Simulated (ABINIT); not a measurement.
# AgCl (Fm-3m): G0W0 with and without spin-orbit coupling, part 2 of 2

Is the spin-orbit change of the gap of AgCl (Fm-3m) the same in DFT and in GW?

ABINIT 10.8.3; PBE and many-body steps on it, plane waves. Known limits of the many-body steps: not at the basis limit; screening head approximate; d shell near the gap, gap tends to lie low; no spin-orbit coupling in some runs; coarse k mesh.

So far. Step 4 (Scalar-relativistic): The gap on the mesh goes from 0.92 eV to 2.08 eV, a correction of +1.16 eV. Step 5 (Empty states on the mesh, 4×4×4 mesh, 212 bands): On this mesh the gap is 0.880 eV.

**7. With spin-orbit coupling**

This step: G0W0 on PBE with spin-orbit coupling, plane waves, norm-conserving pseudopotentials.

run.abi reads:

```
acell 3*1.0 Angstrom
rprim 
  0.000000000000 2.798500000000 2.798500000000
  2.798500000000 0.000000000000 2.798500000000
  2.798500000000 2.798500000000 0.000000000000
ntypat 2
znucl 47 17
natom 2
typat 1 2
xred 
  0.000000000000 0.000000000000 0.000000000000
  0.500000000000 0.500000000000 0.500000000000
pp_dirpath "pseudos"
pseudos "Ag.upf, Cl.upf"
ecut 37
nspinor 2
ngkpt 4 4 4
nshiftk 1
shiftk 0 0 0
kptopt 1
chksymbreak 0
istwfk *1
occopt 1
irdwfk 1
optdriver 4
nband 194
gwcalctyp 0
ecutsigx 37
symsigma 0
nkptgw 2
kptgw 
  0.5000000000 0.0000000000 0.0000000000
  0.0000000000 0.0000000000 0.0000000000
bdgw 
  23 30
  23 32
ecuteps 5.5
irdscr 1
ppmodel 1
indata_prefix "in"
outdata_prefix "out"
tmpdata_prefix "tmp"
```

Started as:

```sh
$ OMP_NUM_THREADS=1 mpirun -n 8 abinit run.abi > log
```

Numbers of over 12 decimals in the logs are rounded to 6 here.

What it wrote:

```text
.Version 10.8.3 of ABINIT. v10.8.2 released Aug 2026.

 Symmetries : space group Fm -3 m (#225); Bravais cF (face-center cubic)
[... echo of the input left out ...]
== DATASET  1 ==================================================================
-   mpi_nproc: 8, omp_nthreads: 1 (-1 if OMP is not activated)

--- !DatasetInfo
iteration_state: {dtset: 1, }
dimensions: {natom: 2, nkpt: 8, mband: 194, nsppol: 1, nspinor: 2, nspden: 1, mpw: 3218, }
cutoff_energies: {ecut:  37.0, pawecutdg:  -1.0, }
electrons: {nelect:   2.60000000E+01, charge:   0.00000000E+00, occopt:   1.00000000E+00, tsmear:   1.00000000E-02, }

 SIGMA: Calculation of the GW corrections

 Based on a program developped by R.W. Godby, V. Olevano, G. Onida, and L. Reining.
 Incorporated in ABINIT by V. Olevano, G.-M. Rignanese, and M. Torrent.
.Using double precision arithmetic ; gwpc =  8

[... cell and pseudopotentials left out ...]
--------------------------------------------------------------------------------

 ==== K-mesh for the wavefunctions ====
 Number of points in the irreducible wedge :     8
[... list of points left out ...]
 Together with 48 symmetry operations and time-reversal symmetry
 yields    64 points in the full Brillouin Zone.

 ==== Q-mesh for screening function ====
 Number of points in the irreducible wedge :     8
[... list of points left out ...]
 Together with 48 symmetry operations and time-reversal symmetry
 yields    64 points in the full Brillouin Zone.

 vcoul_init : cutoff-mode = AUXILIARY_FUNCTION
 q-points for optical limit:   1
     1)      0.000010    0.000020    0.000030
 setmesh: FFT mesh size selected  =    45x   45x   45
          total number of points  =        91125

 Number of electrons calculated from density =   26.0000; Expected =   26.0000
[...]
number of omega for Sigma on real axis              0
 max omega for Sigma on real axis  [eV]           0.00
 zcut for avoiding poles [eV]                     0.10

 EPSILON^-1 parameters (SCR file):
 dimension of the eps^-1 matrix on file            169
 dimension of the eps^-1 matrix used               169
 number of plane-waves for wavefunctions          3143
 number of bands                                   194
 number of q-points in IBZ                           8
 number of frequencies                               2
 number of real frequencies                          1
 number of imag frequencies                          1

 matrix elements of self-energy operator (all in [eV])

 Perturbative Calculation

--- !SelfEnergy_ee
iteration_state: {dtset: 1, }
kpoint     : [   0.500,    0.000,    0.000, ]
spin       : 1
KS_gap     :    4.262
QP_gap     :    5.278
Delta_QP_KS:    1.016
data: !SigmaeeData |
     Band     E0 <VxcDFT>   SigX SigC(E0)      Z dSigC/dE  Sig(E)    E-E0       E
       23   4.312 -21.385 -26.328   3.930   0.798  -0.252 -22.194  -0.808   3.504
       24   4.312 -21.385 -26.328   3.930   0.798  -0.252 -22.194  -0.808   3.504
       25   4.353 -21.572 -26.562   3.977   0.798  -0.253 -22.380  -0.808   3.545
[...]
--- !SelfEnergy_ee
iteration_state: {dtset: 1, }
kpoint     : [   0.000,    0.000,    0.000, ]
spin       : 1
KS_gap     :    3.021
QP_gap     :    4.445
Delta_QP_KS:    1.425
data: !SigmaeeData |
     Band     E0 <VxcDFT>   SigX SigC(E0)      Z dSigC/dE  Sig(E)    E-E0       E
[...]
31  15.006 -12.034  -6.731  -4.386   0.823  -0.216 -11.280   0.754  15.760
       32  15.006 -12.034  -6.731  -4.386   0.823  -0.216 -11.280   0.754  15.760

== END DATASET(S) ==============================================================
================================================================================

 -outvars: echo values of variables after computation  --------
           etotal      0.0000000000E+00
            nband         194
             nkpt           8
          spgroup         225
 [... the other variables as echoed above ...]

 Calculation completed.
```

The job ended after 74 s (8 MPI ranks of AMD EPYC 9R45, shared host; peak memory 2.5 GiB; 9.8 min of CPU time).

This step gave:

```yaml
g0w0_gap_on_the_points_computed: 2.033 eV
starting_gap_on_the_mesh: 0.8800 eV
k_of_the_valence_top: 0.5, 0, 0
k_of_the_conduction_bottom: 0, 0, 0
z_at_the_valence_top: 0.798
z_at_the_conduction_bottom: 0.831
least_direct_g0w0_gap_on_the_computed_points: 4.445 eV
```

Against G0W0 in ABINIT (4×4×4 mesh, 97 bands, screening to 149.7 eV, Godby-Needs plasmon pole), the gap moves by −0.045 eV.

**8. Side by side**

Times are wall times on 8 MPI ranks of AMD EPYC 9R45, shared host, good to a factor of about two. A run's time includes the screening step that it read.

```
                     run   mesh  bands  screening cutoff (eV)  DFT gap (eV)  gap on the mesh (eV)  direct (eV)  ε∞ used     time
     scalar-relativistic  4×4×4     97                  149.7         0.921                 2.078        4.493     5.89     11 s
with spin-orbit coupling  4×4×4    194                  149.7         0.880                 2.033        4.445     5.91  2.1 min
```

**9. Summary of results**

| Property | Result |
| --- | --- |
| scalar-relativistic | 2.078 eV |
| with spin-orbit coupling | 2.033 eV |
| known limits | not at the basis limit; screening head approximate; d shell near the gap, gap tends to lie low; no spin-orbit coupling in some runs; coarse k mesh |

With spin-orbit coupling: −0.045 eV against scalar-relativistic, −0.041 eV of it in the start. Bands and cutoff are finite, so the gap is not at the basis limit. The miss can reach some tenths of an eV and take either sign; the mesh is an error of its own. In the G0W0 runs levels were corrected at 2 k points alone, so a gap called «on the mesh» is the least over those, and an edge elsewhere would be missed. The 4×4×4 mesh is coarse for this cell, which bears on the long-range parts of exchange and screening. The long-wavelength limit of the screening leaves out the non-local commutator, which shifts ε∞. A d shell, filled or nearly so, lies near the gap. One-shot GW converges very slowly in bands there, not always from below, and on a semilocal start the gap tends to come out low; starts rich in exact exchange can overshoot instead.

[Paths, hosts, dates, memory and timing lines, banners, echoed tables and standing remarks are left out of the program output.]

[Logs are printed without paths, hosts, clocks, repeated set-up lines and the standing remarks that a program may print on its own settings, such as how far it seeks lower states.]

[Runs of the session that timed out or met a known fault of the program may be left out.]

[Hosts, paths, dates, database ids (printed as entryN), source tags and the programs' standing remarks are cut or masked in the printed files.]

[G0W0 gaps are taken among the corrected bands and points alone; a level outside them can change the order at an edge.]

[Where the unnamed code stands beside ABINIT at settings called matched, ABINIT's density can come from a denser mesh and the files from another edition; pairs whose starting gaps differed by over 0.03 eV were left out, so agreement reads better than it is.]
